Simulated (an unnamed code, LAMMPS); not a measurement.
# Glassy 72SiO2-16K2O-12SrO (mol %) (92 atoms): cost and accuracy of settings

One fixed geometry of glassy 72SiO2-16K2O-12SrO (mol %) (92 atoms) is solved on a ladder of settings. A setting counts as converged where the r.m.s. difference of forces stays under 1 % of the r.m.s. force.

Program: the unnamed code. Level of theory: Kohn-Sham DFT, PBE, PAW (set soft_2), plane waves. Results are calculated unless marked as measured.

Most raw output is cut from this account.

### Step 1. The structure

The cell holds 92 atoms: 23 Si, 10 K, 4 Sr and 55 O. Cell: a = 11.353 Å, b = 11.353 Å, c = 11.353 Å, α = 90.0°, β = 90.0°, γ = 90.0°. 92 atoms (23 Si, 10 K, 4 Sr, 55 O) placed at random at 2.62 g/cm³, melted at 4000 K for 10 ps at fixed volume with the Morse and Coulomb pair potential with partial charges (Pedone, Malavasi, Menziani, Cormack and Segre, J. Phys. Chem. B 110, 11780 (2006)). Quenched from 1500 K to 300 K at 50 K/ps and fixed volume, held 10 ps at zero pressure, then minimised at fixed cell.

Limits known from the start: The quench rate of 50 K/ps is orders of magnitude faster than experiment, which tends to freeze in extra defects. The starting topology of bonds comes from the classical model, and needn't be the one that DFT or experiment would give. The Brillouin zone is sampled at Γ only, in a cell whose shortest periodic width is 11 Å.

### Step 2. The classical run that made the cell

A classical potential supplies the starting structure, since it reaches far longer times than DFT.

This step: classical MD, Morse and Coulomb pair potential with partial charges (Pedone, Malavasi, Menziani, Cormack and Segre, J. Phys. Chem. B 110, 11780 (2006)) (LAMMPS 22 Jul 2025 - Update 4).

Input file in.lmp:

```
# melt-quench of Si23K10Sr4O55
units metal
atom_style charge
boundary p p p
region box block 0 11.2919 0 11.2919 0 11.2919
create_box 4 box
mass 1 28.0850   # Si
mass 2 39.0983   # K
mass 3 87.6200   # Sr
mass 4 15.9990   # O
create_atoms 1 random 23 146215 NULL overlap 1.5 maxtry 2000
create_atoms 2 random 10 146222 NULL overlap 1.5 maxtry 2000
create_atoms 3 random 4 146229 NULL overlap 1.5 maxtry 2000
create_atoms 4 random 55 146236 NULL overlap 1.5 maxtry 2000
pair_style hybrid/overlay pedone 5.5 coul/long 8.0
pair_coeff * * coul/long
pair_coeff 1 4 pedone 0.340554 2.006700 2.100000 1   # Si-O
pair_coeff 2 4 pedone 0.011612 2.062605 3.305308 5   # K-O
pair_coeff 3 4 pedone 0.019623 1.886000 3.328330 3   # Sr-O
pair_coeff 4 4 pedone 0.042395 1.379316 3.618701 22   # O-O
set type 1 charge 2.4
set type 2 charge 0.6
set type 3 charge 1.2
set type 4 charge -1.2
kspace_style pppm 1.0e-4
neigh_modify delay 0 every 1 check yes
thermo_style custom step time temp pe press density
thermo_modify norm yes
timestep 0.002
thermo 100
min_style cg
minimize 1e-4 1e-4 200 2000
reset_timestep 0
velocity all create 4000 146216 mom yes dist gaussian
# [... 26 lines left out ...]
thermo 1666
fix md all npt temp 300 300 0.2 iso 0 0 2
run 5000 post no
unfix md
thermo 100
min_style cg
minimize 0 1e-3 2000 20000
write_dump all custom glass.dump id type xs ys zs modify sort id
```

Run with:

```
> lmp -in in.lmp -log none -nocite
```

### Step 3. Plane-wave single point

The first run fixes the reference, at a cutoff of 420 eV.

Input file input.yaml:

```yaml
crystal:
  lattice:
    - [11.35349, 0.0, 0.0]
    - [0.0, 11.35349, 0.0]
    - [0.0, 0.0, 11.35349]
  atoms:
    - { symbol: Si, position: [0.24102, 0.1601, 0.63625] }
    - { symbol: Si, position: [0.89245, 0.52708, 0.56957] }
    - { symbol: Si, position: [0.98353, 0.26618, 0.61542] }
    - { symbol: Si, position: [0.68196, 0.42267, 0.41039] }
    - { symbol: Si, position: [0.00453, 0.38194, 0.18905] }
    - { symbol: Si, position: [0.61683, 0.45861, 0.93575] }
    - { symbol: Si, position: [0.43547, 0.64744, 0.84724] }
    - { symbol: Si, position: [0.19354, 0.3485, 0.98806] }
    - { symbol: Si, position: [0.17614, 0.61071, 0.91811] }
    - { symbol: Si, position: [0.09233, 0.53138, 0.39009] }
    - { symbol: Si, position: [0.43344, 0.05267, 0.17753] }
    - { symbol: Si, position: [0.75757, 0.16376, 0.48942] }
    - { symbol: Si, position: [0.41647, 0.7908, 0.23538] }
    - { symbol: Si, position: [0.96881, 0.26441, 0.88666] }
    - { symbol: Si, position: [0.63119, 0.82657, 0.89195] }
    - { symbol: Si, position: [0.77312, 0.52139, 0.16681] }
    - { symbol: Si, position: [0.01824, 0.89752, 0.06872] }
    - { symbol: Si, position: [0.88911, 0.13769, 0.10767] }
    - { symbol: Si, position: [0.78478, 0.75758, 0.67204] }
    - { symbol: Si, position: [0.15885, 0.70279, 0.17661] }
    - { symbol: Si, position: [0.69365, 0.03098, 0.25854] }
    - { symbol: Si, position: [0.67395, 0.76795, 0.16214] }
    - { symbol: Si, position: [0.4575, 0.27769, 0.05498] }
    - { symbol: K, position: [0.22925, 0.4612, 0.67514] }
    - { symbol: K, position: [0.51948, 0.14325, 0.79697] }
    - { symbol: K, position: [0.51122, 0.97451, 0.5266] }
    - { symbol: K, position: [0.86428, 0.80128, 0.40188] }
    - { symbol: K, position: [0.27441, 0.06745, 0.91377] }
    - { symbol: K, position: [0.22403, 0.26727, 0.35589] }
    - { symbol: K, position: [0.51148, 0.37908, 0.67082] }
    - { symbol: K, position: [0.38796, 0.50843, 0.28471] }
    - { symbol: K, position: [0.46547, 0.24603, 0.38979] }
    - { symbol: K, position: [0.21884, 0.97152, 0.39596] }
    - { symbol: Sr, position: [0.49589, 0.66559, 0.52256] }
    - { symbol: Sr, position: [0.87917, 0.6051, 0.90083] }
    - { symbol: Sr, position: [0.80733, 0.04812, 0.77364] }
    - { symbol: Sr, position: [0.08573, 0.86242, 0.75517] }
    - { symbol: O, position: [0.09295, 0.82752, 0.17391] }
    - { symbol: O, position: [0.91698, 0.81499, 0.02336] }
    - { symbol: O, position: [0.32341, 0.13654, 0.52702] }
    - { symbol: O, position: [0.70181, 0.49782, 0.04641] }
    - { symbol: O, position: [0.68766, 0.76716, 0.57464] }
    - { symbol: O, position: [0.55356, 0.33223, 0.96368] }
    - { symbol: O, position: [0.89231, 0.17136, 0.96759] }
    - { symbol: O, position: [0.63958, 0.96123, 0.87216] }
    - { symbol: O, position: [0.10668, 0.25361, 0.92715] }
    - { symbol: O, position: [0.95446, 0.22426, 0.75057] }
    - { symbol: O, position: [0.55595, 0.46503, 0.44376] }
    - { symbol: O, position: [0.69987, 0.28211, 0.43354] }
    - { symbol: O, position: [0.3239, 0.3064, 0.01057] }
    - { symbol: O, position: [0.11866, 0.23677, 0.59218] }
    - { symbol: O, position: [0.55519, 0.05949, 0.25912] }
    - { symbol: O, position: [0.76171, 0.66172, 0.19235] }
    - { symbol: O, position: [0.68736, 0.12536, 0.60136] }
    - { symbol: O, position: [0.50717, 0.7696, 0.85235] }
    - { symbol: O, position: [0.87808, 0.86251, 0.66612] }
    - { symbol: O, position: [0.30493, 0.66564, 0.89881] }
    - { symbol: O, position: [0.65461, 0.78891, 0.02609] }
    - { symbol: O, position: [0.72796, 0.76131, 0.80419] }
    - { symbol: O, position: [0.77901, 0.48647, 0.4955] }
    - { symbol: O, position: [0.08709, 0.65276, 0.82338] }
    - { symbol: O, position: [0.8559, 0.6313, 0.656] }
    - { symbol: O, position: [0.42079, 0.91208, 0.16048] }
    - { symbol: O, position: [0.19498, 0.46885, 0.91496] }
    - { symbol: O, position: [0.13707, 0.64311, 0.05112] }
    - { symbol: O, position: [0.93662, 0.39293, 0.91093] }
    - { symbol: O, position: [0.19152, 0.03898, 0.68503] }
    - { symbol: O, position: [0.40888, 0.8139, 0.37241] }
    - { symbol: O, position: [0.72187, 0.45397, 0.27825] }
    - { symbol: O, position: [0.10282, 0.92833, 0.96455] }
    - { symbol: O, position: [0.54238, 0.72684, 0.21201] }
    - { symbol: O, position: [0.76244, 0.10741, 0.16162] }
    - { symbol: O, position: [0.89172, 0.19815, 0.53012] }
    - { symbol: O, position: [0.68368, 0.46137, 0.81732] }
    - { symbol: O, position: [0.90849, 0.4803, 0.15479] }
    - { symbol: O, position: [0.47567, 0.33066, 0.17847] }
    - { symbol: O, position: [0.12529, 0.37803, 0.11383] }
    - { symbol: O, position: [0.74974, 0.06455, 0.38552] }
    [... 8 atom lines left out ...]
    - { symbol: O, position: [0.03979, 0.41212, 0.32394] }
    - { symbol: O, position: [0.94424, 0.25353, 0.17099] }
    - { symbol: O, position: [0.11185, 0.62371, 0.28283] }
    - { symbol: O, position: [0.95575, 0.4059, 0.6127] }
    - { symbol: O, position: [0.7057, 0.8907, 0.2298] }
    - { symbol: O, position: [0.96447, 0.01996, 0.12449] }
kpoints:
  mp_grid: { grid: [1, 1, 1] }
hamiltonian:
  xc: pbe
scf:
  occupations: { method: fixed }
output:
  forces: true
  stress: true
  populations: true
  dos:
    method: { smearing: { sigma: 0.1 } }
    de: 0.1
    projected: { site_lists: { K: [K], O: [O], Si: [Si], Sr: [Sr] } }
  eigenvalues: true
  bader: true
  write_density: true
  write_potential: true
  volumetric_format: npy
```

Run with:

```
> dft run input.yaml --threads 4 --pin off --max-ram 8192MiB --backend cpu --events-out ev --progress --plain --runs-dir out
```

Wall time 3.9 min (4 threads of Arm Neoverse V1, shared host); peak memory 1.8 GiB; 16 min of CPU time.

The run gave:

```
free energy                                      : -75487.5956 eV
free energy per atom                             : -820.5173 eV/atom
SCF cycles                                       : 9
pressure                                         : 4.762 GPa
r.m.s. force component                           : 0.9156 eV/Å
longest force                                    : 3.152 eV/Å
Fermi energy                                     : 4.719 eV
gap (highest filled to lowest empty level) : 2.19 eV
spilling of the projection                       : 0.01218
```

The r.m.s. force component of 0.92 eV/Å and the pressure of 4.8 GPa set the scale for the differences below.

### Step 4. Functional PBEsol

PBEsol restores the gradient expansion of exchange for slowly varying densities and usually gives shorter bonds in solids than PBE.

This step: Kohn-Sham DFT, PBEsol, PAW (set soft_2), plane waves (unnamed code).

input.yaml, the sections that differ from step 3:

```yaml
hamiltonian:
  xc: pbesol
output:
  forces: true
  stress: true
  populations: intrinsic
  dos:
    method: { smearing: { sigma: 0.15 } }
    de: 0.1
    projected: { site_lists: { K: [K], O: [O], Si: [Si], Sr: [Sr] } }
  eigenvalues: true
# crystal, kpoints, scf: as in step 3
```

The job ended after 26 s (4 threads; peak memory 1.8 GiB; 99 s of CPU time).

Forces differ from the reference by 59 meV/Å r.m.s., 6.5 % of their size; the pressure by -2.4 GPa and the gap by +0.049 eV.

### Step 5. Accuracy low

The program's preset is set to low. The cutoff stays at 420 eV, so this doesn't test the plane-wave basis.

This step: Kohn-Sham DFT, PBE, PAW (set soft_2), plane waves (unnamed code).

Changes to input.yaml since step 4:

```diff
@@ -10,3 +10,3 @@
 hamiltonian:
-  xc: pbesol
+  xc: pbe
 scf:
@@ -22 +22,2 @@
   eigenvalues: true
+accuracy: low
```

Run time: 26 s. Hardware: 4 threads; peak memory 1.8 GiB; 98 s of CPU time.

Forces differ from the reference by 0 meV/Å r.m.s., 0 % of their size. The change had no effect here: energy, forces and cycles are those of the reference.

### Step 6. Functional revPBE

This functional strengthens the gradient correction of exchange, which tends to weaken binding against PBE.

This step: Kohn-Sham DFT, revPBE, PAW (set soft_2), plane waves (unnamed code).

input.yaml, the sections that differ from step 5:

```yaml
hamiltonian:
  xc: revpbe
output:
  forces: true
  stress: true
  populations: true
  dos:
    method: { smearing: { sigma: 0.08 } }
    de: 0.1
    projected: { site_lists: { K: [K], O: [O], Si: [Si], Sr: [Sr] } }
  eigenvalues: true
# crystal, kpoints, scf: as in step 5
# accuracy: removed
```

It took 28 s on 4 threads; peak memory 1.8 GiB; 1.8 min of CPU time.

Forces differ from the reference by 51 meV/Å r.m.s., 5.5 % of their size; the pressure by +2.1 GPa and the gap by +0.17 eV.

### Step 7. Functional r2SCAN (500 eV)

The meta-GGA r2SCAN uses the kinetic energy density as well as the density and its gradient. Besides, the cutoff goes from 420 to 500 eV.

This step: Kohn-Sham DFT, r2SCAN, PAW (set soft_2), plane waves (unnamed code).

Changes to input.yaml since step 6:

```diff
@@ -10,3 +10,3 @@
 hamiltonian:
-  xc: revpbe
+  xc: r2scan
 scf:
@@ -16,3 +16,3 @@
   stress: true
-  populations: true
+  populations: intrinsic
   dos:
```

Elapsed: 72 s, on 4 threads; peak memory 4.2 GiB; 4.6 min of CPU time.

Forces differ from the reference by 154 meV/Å r.m.s., 17 % of their size; the pressure by -3.7 GPa and the gap by +0.48 eV.

### Step 8. Cutoff 500 eV

A higher cutoff tests whether the basis of the reference is converged. It goes from 420 to 500 eV.

This step: Kohn-Sham DFT, PBE, PAW (set soft_2), plane waves (unnamed code).

Changes to input.yaml since step 7:

```diff
@@ -10,3 +10,3 @@
 hamiltonian:
-  xc: r2scan
+  xc: pbe
 scf:
@@ -16,3 +16,3 @@
   stress: true
-  populations: intrinsic
+  populations: true
   dos:
@@ -22 +22,3 @@
   eigenvalues: true
+basis:
+  ecutwfc: "500 eV"
```

Run time: 34 s. Hardware: 4 threads; peak memory 2.3 GiB.

Forces differ from the reference by 0.41 meV/Å r.m.s., 0.045 % of their size, well within a tolerance of 1 %; the energy by -3.3 meV/atom.

(Continued in part 2 of 3.)

[Logs are printed without paths, hosts, clocks, repeated set-up lines and the standing remarks that a program may print on its own settings, such as how far it seeks lower states.]

[Hosts, paths, dates, database ids (printed as entryN), source tags and the programs' standing remarks are cut or masked in the printed files.]
